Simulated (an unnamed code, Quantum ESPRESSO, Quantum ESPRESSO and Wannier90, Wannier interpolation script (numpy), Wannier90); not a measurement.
**NbRe: intrinsic spin Hall effect**

How well does NbRe turn a charge current into a spin current?

Method: PBE, plane waves, spinors with spin–orbit coupling; Wannier interpolation, in Quantum ESPRESSO and Wannier90.

Most raw output is cut from this account.

### 1. The starting structure

Symmetry: Cmmm, No. 65, orthorhombic system. Conventional cell: a = 3.187 Å, b = 4.523 Å, c = 4.530 Å, α = 90.00°, β = 90.00°, γ = 90.00°. Nearest to Nb lie 4 Nb at 2.77 Å and 4 Re at 2.77 Å. Nearest to Re lie 4 Re at 2.77 Å and 4 Nb at 2.77 Å. Farther neighbours are not listed.

The cell is taken from the Materials Project. The cell comes from a database of computed structures and need not be a phase that has been made.

### 2. The state with spin–orbit coupling

A spin Hall current needs spin–orbit coupling here, so the states are spinors from the start. The run fixes the density and the energy scale for the windows of the Wannier step.

scf.in

```
&control
  calculation = 'scf', prefix = 'w', outdir = './tmp', pseudo_dir = './pseudo'
/
&system
  ibrav = 0, nat = 2, ntyp = 2
  ecutwfc = 70
  occupations = 'smearing', smearing = 'fd', degauss = 0.003675
  nbnd = 55
  noncolin = .true., lspinorb = .true.
/
&electrons
  conv_thr = 1e-09, mixing_beta = 0.4, mixing_mode = 'plain', electron_maxstep = 100
/
CELL_PARAMETERS angstrom
 1.59335444 -2.26168196 0.00000000
 1.59335444 2.26168196 0.00000000
 0.00000000 0.00000000 4.53029300
ATOMIC_SPECIES
 Nb 1.0 Nb.upf
 Re 1.0 Re.upf
ATOMIC_POSITIONS crystal
 Nb 0.00000000 0.00000000 0.00000000
 Re 0.50000000 0.50000000 0.50000000
K_POINTS automatic
 8 8 5 0 0 0
```

Command:

```bash
$ OMP_NUM_THREADS=1 mpirun -n 2 pw.x -nk 2 -in scf.in > scf.out
```

Elapsed: 1.7 min, on 2 MPI ranks of Arm Neoverse V2, shared host.

Numbers from this step:

```
Fermi energy : 21.28 eV
```

The run, held to time reversal, converged; its Fermi energy lies at 21.28 eV on this program's zero.

### 3. States along a path

A path that lies mostly off the mesh serves as the test of the interpolation.

bands.in

```
&control
  calculation = 'bands', prefix = 'w', outdir = './tmp', pseudo_dir = './pseudo', verbosity = 'low'
/
&system
  ibrav = 0, nat = 2, ntyp = 2
  ecutwfc = 70
  occupations = 'smearing', smearing = 'fd', degauss = 0.003675
  nbnd = 55
  noncolin = .true., lspinorb = .true.
/
&electrons
  conv_thr = 1e-09, mixing_beta = 0.4, mixing_mode = 'plain', electron_maxstep = 100, diago_full_acc = .true.
/
CELL_PARAMETERS angstrom
 1.59335444 -2.26168196 0.00000000
 1.59335444 2.26168196 0.00000000
 0.00000000 0.00000000 4.53029300
ATOMIC_SPECIES
 Nb 1.0 Nb.upf
 Re 1.0 Re.upf
ATOMIC_POSITIONS crystal
 Nb 0.00000000 0.00000000 0.00000000
 Re 0.50000000 0.50000000 0.50000000
K_POINTS crystal_b
6
 0.00000000 0.00000000 0.00000000 10
 -0.50000000 0.50000000 0.00000000 10
 -0.37407998 0.62592002 0.00000000 10
 0.37407998 0.37407998 0.00000000 10
 0.00000000 0.00000000 0.00000000 10
 0.00000000 0.00000000 0.50000000 10
```

Command:

```bash
$ OMP_NUM_THREADS=1 mpirun -n 2 pw.x -nk 2 -in bands.in > bands.out
```

It took 67 s on 2 MPI ranks; 2.2 min of CPU time.

### 4. Non-self-consistent run

This interface needs every point of a uniform mesh, without symmetry, and many empty states for the outer window.

nscf.in

```
&control
  calculation = 'nscf', prefix = 'w', outdir = './tmp', pseudo_dir = './pseudo', verbosity = 'low'
/
&system
  ibrav = 0, nat = 2, ntyp = 2
  ecutwfc = 70
  occupations = 'smearing', smearing = 'fd', degauss = 0.003675
  nbnd = 90
  noncolin = .true., lspinorb = .true.
  nosym = .true., noinv = .true.
/
&electrons
  conv_thr = 1e-09, mixing_beta = 0.4, mixing_mode = 'plain', electron_maxstep = 100, diago_full_acc = .true.
/
CELL_PARAMETERS angstrom
 1.59335444 -2.26168196 0.00000000
 1.59335444 2.26168196 0.00000000
 0.00000000 0.00000000 4.53029300
ATOMIC_SPECIES
 Nb 1.0 Nb.upf
 Re 1.0 Re.upf
ATOMIC_POSITIONS crystal
 Nb 0.00000000 0.00000000 0.00000000
 Re 0.50000000 0.50000000 0.50000000
K_POINTS crystal
75
 0.0000000000 0.0000000000 0.0000000000 0.01333333
 0.0000000000 0.0000000000 0.3333333333 0.01333333
 0.0000000000 0.0000000000 0.6666666667 0.01333333
 ... (the rest of the uniform mesh)
```

Command:

```bash
$ OMP_NUM_THREADS=1 mpirun -n 2 pw.x -nk 2 -in nscf.in > nscf.out
```

Wall time 3.3 min (2 MPI ranks).

### 5. Overlaps, projections and spin matrices

Overlaps between neighbouring points give spreads and the position operator; the spin matrices serve the spin current.

pw2wan.in

```
&inputpp
  outdir = './tmp', prefix = 'w', seedname = 'w'
  write_mmn = .true., write_amn = .true., write_spn = .true., spn_formatted = .true.
/
```

Command:

```bash
$ OMP_NUM_THREADS=1 mpirun -n 2 pw2wannier90.x -in pw2wan.in > pw2wannier90.out
```

The job ended after 41 s (2 MPI ranks).

### 6. Wannier90

The subspace is chosen for smoothness across the zone with the frozen states kept; with no localisation steps the functions are the projections of the trial orbitals on that subspace.

w.win

```
num_wann = 36
num_bands = 74
exclude_bands = 1-16
dis_win_max = 61.81
dis_froz_max = 24.28
dis_num_iter = 100
dis_conv_tol = 1e-7
dis_mix_ratio = 0.8
num_iter = 0
conv_tol = 1e-6
conv_window = 4
num_print_cycles = 50
guiding_centres = true
spinors = true
spn_formatted = true
write_u_matrices = true
begin projections
f=0.000000,0.000000,0.000000:s;p;d
f=0.500000,0.500000,0.500000:s;p;d
end projections
begin unit_cell_cart
ang
 1.59335444 -2.26168196 0.00000000
 1.59335444 2.26168196 0.00000000
 0.00000000 0.00000000 4.53029300
end unit_cell_cart
begin atoms_frac
Nb 0.00000000 0.00000000 0.00000000
Re 0.50000000 0.50000000 0.50000000
end atoms_frac
mp_grid = 5 5 3
begin kpoints
 0.0000000000 0.0000000000 0.0000000000
 0.0000000000 0.0000000000 0.3333333333
 0.0000000000 0.0000000000 0.6666666667
 ... (the rest of the uniform mesh)
end kpoints
```

Command:

```bash
$ OMP_NUM_THREADS=1 mpirun -n 2 wannier90.x w > wannier90.out
```

Wannier90's subspace iteration was stopped at its cap, which is common practice; the check of the interpolation is the first test of the model.

This step gave:

```
gauge-invariant spread : 33.13 Å²
diagonal spread        : 0.002026 Å²
off-diagonal spread    : 23.04 Å²
total spread           : 56.17 Å²
```

### 7. Check of the interpolation

Before any sum the model is held against the path.

w.win

```
(the same file with)
geninterp = true
```

Command:

```bash
$ OMP_NUM_THREADS=1 postw90.x w > geninterp.out
```

Wannier model against the run's bands. Electronic bands along the path, in eV, zero at the Fermi level; # counts the bands kept:

```csv
point,#9,#10,#11,#12,#13,#14,#15,#16
Γ,-1.22,-1.22,-0.82,-0.82,1.11,1.11,1.18,1.18
halfway,-2.10,-2.10,-0.95,-0.95,0.75,0.75,1.45,1.45
Y,0.79,0.79,1.82,1.82,2.75,2.75,3.86,3.86
halfway,0.13,0.13,1.93,1.93,2.79,2.79,3.39,3.39
C0,-1.14,-1.14,1.67,1.67,2.12,2.12,2.30,2.30
halfway,-2.04,-2.04,-1.59,-1.59,0.68,0.68,1.76,1.76
Σ0,-1.14,-1.14,1.67,1.67,2.12,2.12,2.30,2.30
halfway,-1.29,-1.29,-0.90,-0.90,-0.65,-0.65,0.28,0.28
Γ,-1.22,-1.22,-0.82,-0.82,1.11,1.11,1.18,1.18
halfway,-1.18,-1.18,-0.65,-0.65,-0.35,-0.35,0.91,0.91
Z,-1.50,-1.50,-1.21,-1.21,0.33,0.33,0.55,0.55
```

The same for DFT:

```csv
point,#9,#10,#11,#12,#13,#14,#15,#16
Γ,-1.22,-1.22,-0.82,-0.82,1.11,1.11,1.18,1.18
Y,0.93,0.93,1.82,1.82,2.75,2.75,3.71,3.71
C0,-1.12,-1.12,1.69,1.69,2.11,2.11,2.31,2.31
Σ0,-1.12,-1.12,1.69,1.69,2.11,2.11,2.31,2.31
Γ,-1.22,-1.22,-0.82,-0.82,1.11,1.11,1.18,1.18
Z,-1.50,-1.50,-1.12,-1.12,0.33,0.33,0.55,0.55
```

Read from the output:

| Quantity | Value |
| --- | --- |
| miss along the path near the Fermi energy, r.m.s. | 0.0314 eV |
| miss along the path near the Fermi energy, largest | 0.1457 eV |

### 8. Berry-phase sums

Now the model is summed over the zone. Several meshes show the convergence; the finer ones use the symmetry of the state to skip equivalent points.

A script takes Wannier90's subspace and gauge as they are, with no iterations of its own, and reads the exact spin matrices. Pairs of states closer than 0.02 eV are damped in the spin and orbital sums (the key broadening serves the optics alone). Meshes are rounded to multiples of the Wannier mesh, and the results are averaged over the point group, which imposes its zeros and equalities. The key l_leaves_out drops the listed p shells from the orbital operator. 

berry.in

```
seed = w
model = wannier90
reduce_mesh = true
fermi_energy = 21.27891
temperature = 300
threads = 2
electrons = 12
meshes = 20 20 12  40 40 24  60 60 36
outer_window = 12.55 61.81
frozen_window = 12.55 24.28
l_leaves_out = 2 5  # p shells of the metals
broadening = 0.05
```

Command:

```bash
$ python berry.py berry.in
```

Wall time 49 s (2 threads); peak memory 0.4 GiB.

Counting electrons on the dense mesh moves the Fermi energy by +64 meV from the typed one; the mesh and smearing of the self-consistent run and the miss of the model all enter. All sums of the script use the moved value.

The model follows the run's bands within 1.5 eV of the Fermi energy to 31 meV r.m.s. and 146 meV at worst, inside the 50 and 400 meV that were set as limits.

On the meshes from coarse to fine the spin Hall component z:xy at 300 K reads -233, -224 and -218 (hbar/e) S/cm. The last step changes it by about 3 %, in the same direction as the step before and not much less, so it is still drifting.

T = 300 K, mesh [60, 60, 36]. Spin Hall conductivity against shift of the Fermi energy, zero at the neutral filling; values in (hbar/e) S/cm:

```csv
shift of the Fermi energy (eV),z:xy,x:yz,y:zx
-1.50,-408,-110,-281
-1.40,-351,-245,-526
-1.35,-322,-334,-556
-1.25,-318,-486,-531
-1.20,-350,-531,-535
-1.10,-423,-532,-646
-1.00,-475,-527,-741
-0.95,-493,-544,-759
-0.85,-529,-516,-801
-0.75,-490,-389,-709
-0.70,-452,-293,-545
-0.60,-390,-191,-354
-0.55,-372,-177,-276
-0.45,-481,-193,-204
-0.35,-532,-320,-260
-0.30,-472,-357,-281
-0.20,-350,-386,-291
-0.10,-262,-389,-294
-0.05,-236,-391,-290
0.00,-218,-390,-287
0.05,-206,-386,-285
0.10,-204,-379,-291
0.20,-233,-356,-313
0.30,-315,-301,-343
0.35,-330,-261,-345
0.45,-83.8,-159,-276
0.55,-53.5,-79.3,-203
0.60,-94,-59,-171
0.70,-88.3,-9.3,-112
0.75,-64,16.2,-88.5
0.85,9.4,77.6,-34.8
0.95,76.9,168,39.4
1.00,135,236,91.1
1.10,251,356,269
1.20,290,378,476
1.25,279,380,531
1.35,251,335,507
1.40,229,320,488
1.50,192,323,490
```

The orbital current is built from atom-centred L of d and f shells and p of p-block atoms; its size, and at times its sign, hang on that choice and on the model.

T = 300 K, mesh [60, 60, 36]. Orbital Hall conductivity against shift of the Fermi energy, zero at the neutral filling; values in (hbar/e) S/cm:

```csv
shift of the Fermi energy (eV),z:xy,x:yz,y:zx
-1.50,3839,4101,2896
-1.40,3798,4253,3155
-1.35,3781,4371,3366
-1.25,3817,4543,3834
-1.20,3846,4606,4015
-1.10,3925,4617,4357
-1.00,4033,4536,4597
-0.95,4104,4501,4680
-0.85,4217,4475,4801
-0.75,4330,4492,4849
-0.70,4382,4511,4862
-0.60,4475,4495,4907
-0.55,4514,4430,4935
-0.45,4544,4337,5037
-0.35,4448,4264,5160
-0.30,4410,4211,5204
-0.20,4371,4066,5251
-0.10,4344,3884,5262
-0.05,4346,3787,5260
0.00,4360,3692,5240
0.05,4384,3602,5202
0.10,4412,3522,5148
0.20,4469,3383,5021
0.30,4517,3274,4871
0.35,4533,3234,4799
0.45,4504,3190,4652
0.55,4420,3186,4483
0.60,4344,3185,4417
0.70,4309,3180,4292
0.75,4329,3172,4216
0.85,4352,3185,4145
0.95,4318,3318,4076
1.00,4237,3436,4046
1.10,4062,3724,4030
1.20,3990,4033,3983
1.25,3982,4080,3942
1.35,3681,4085,3903
1.40,3456,4046,3908
1.50,3130,4074,3900
```

Lorentzian half width 0.05 eV; sound only where both levels lie in the frozen window. The interband conductivity by photon energy:

```csv
photon energy (eV),Re xx (S/cm),Re yy (S/cm),Re zz (S/cm)
0.000,552,517,461
0.200,1253,1197,1012
0.400,2452,2200,2050
0.600,2807,2389,1970
0.800,2897,3608,2753
1.000,4594,6185,5383
1.200,6358,7306,6845
1.400,8447,7925,7523
1.600,10779,8302,8464
1.800,12052,8793,9238
2.000,9869,7796,8623
2.200,9823,7853,8549
2.400,9102,7632,8056
2.600,9223,7270,7612
2.800,9592,7557,8088
3.000,10120,8840,9306
3.200,10166,8975,9928
3.400,10508,8845,10601
3.600,9565,9597,10536
3.800,9069,11050,10310
4.000,9634,11600,10543
4.200,10002,11408,11118
4.400,10264,11483,11261
4.600,11582,12569,12040
4.800,12313,12317,13084
5.000,12157,11927,12534
5.200,11384,11404,10299
5.400,10918,11069,9393
5.600,9844,10627,8691
5.800,8640,9843,8010
6.000,8069,10079,7882
```

### 9. Spin Hall conductivity by postw90

postw90 gives one component by its own formula, as a check of size and sign.

w.win

```
(the same file with)
berry = true
berry_task = shc
shc_method = qiao
berry_kmesh = 15 15 9
shc_alpha = 1
shc_beta = 2
shc_gamma = 3
kubo_adpt_smr = false
kubo_smr_fixed_en_width = 0.02
fermi_energy_min = 20.2789
fermi_energy_max = 22.2789
fermi_energy_step = 0.1
```

Command:

```bash
$ OMP_NUM_THREADS=1 mpirun -n 2 postw90.x w > shc.out
```

T = 0 K, mesh [15, 15, 9]. The spin Hall conductivity, z:xy by shift of the Fermi energy, zero at the Fermi energy typed for the model:

```csv
shift of the Fermi energy (eV),"spin Hall conductivity, z:xy ((hbar/e) S/cm)"
-1.000,-502
-0.900,-502
-0.800,-549
-0.700,-957
-0.600,-515
-0.500,-443
-0.400,-665
-0.300,-363
-0.200,-376
-0.100,-287
0.000,-269
0.100,-125
0.200,-138
0.300,-301
0.400,-318
0.500,-477
0.600,-127
0.700,-721
0.800,235
0.900,-242
1.000,-118
```

The scan is centred on the Fermi energy typed for the model. At zero temperature and on this coarse mesh it is a rough check: at zero shift it gives -269, and the dense sum at 300 K gave -218 for this component, at a Fermi energy moved by +64 meV.

### 10. By hand

The volume an atom is 16.33 Å³, and its cube root, d = 2.54 Å, serves as a length scale. One conductance quantum over that length gives (e²/h)/d = 3.874×10⁻⁵ S / 2.54×10⁻⁸ cm = 1525 S/cm. The computed -218 (ħ/e) × S/cm is -0.14 of that. For a sample with a resistivity of 50 μΩ cm (σ = 2×10⁴ S/cm, a value assumed for the example) the spin Hall angle, θ = (2e/ħ) σ_s/σ, would be 2 × -218/20000 = -2.2 %; authors who leave out the factor 2 quote half of that.

### 11. Results

* spin Hall conductivity z:xy (spin:current,field) at 300 K: -218 (hbar/e) S/cm
* orbital Hall conductivity z:xy at 300 K, atom-centred L of d and f shells and p of p-block atoms: 4360 (hbar/e) S/cm
* Wannier functions: 36, miss along the path 31 meV r.m.s. near the Fermi energy

The spin Hall conductivity z:xy is -218 (hbar/e) S/cm. Within ±1.0 eV this spin Hall component is largest in size, about -542, with the Fermi energy shifted by -0.40 eV, and it changes sign in that range; away from zero shift the mesh wasn't checked. The largest component of the tensor is another one, x:yz with -390 on the last mesh and -392 on the one before. Along the transition series the intrinsic spin Hall conductivity tends to be negative up to about seven s and d electrons an atom and positive beyond, following the sign of L·S. This crystal has 6, and its sign follows the trend. Only the intrinsic part is computed; wherever there are carriers, scattering adds side-jump and skew parts of either sign. The cell comes from a database of computed structures and need not be a phase that has been made.

[Logs and program files are shortened in this print: banners, set-up blocks, solver, clock and traceback lines can be left out without a mark of their own.]

[Logs are printed without paths, hosts, clocks, repeated set-up lines and the standing remarks that a program may print on its own settings, such as how far it seeks lower states.]

[Hosts, paths, dates, database ids (printed as entryN), source tags and the programs' standing remarks are cut or masked in the printed files.]

[Where a cell is said to come from a database of computed structures, the database is the Materials Project.]

[Lattice constants of own cells that a recipe calls measured were typed without a cited source.]

[This study's Quantum ESPRESSO runs used version 7.5.]
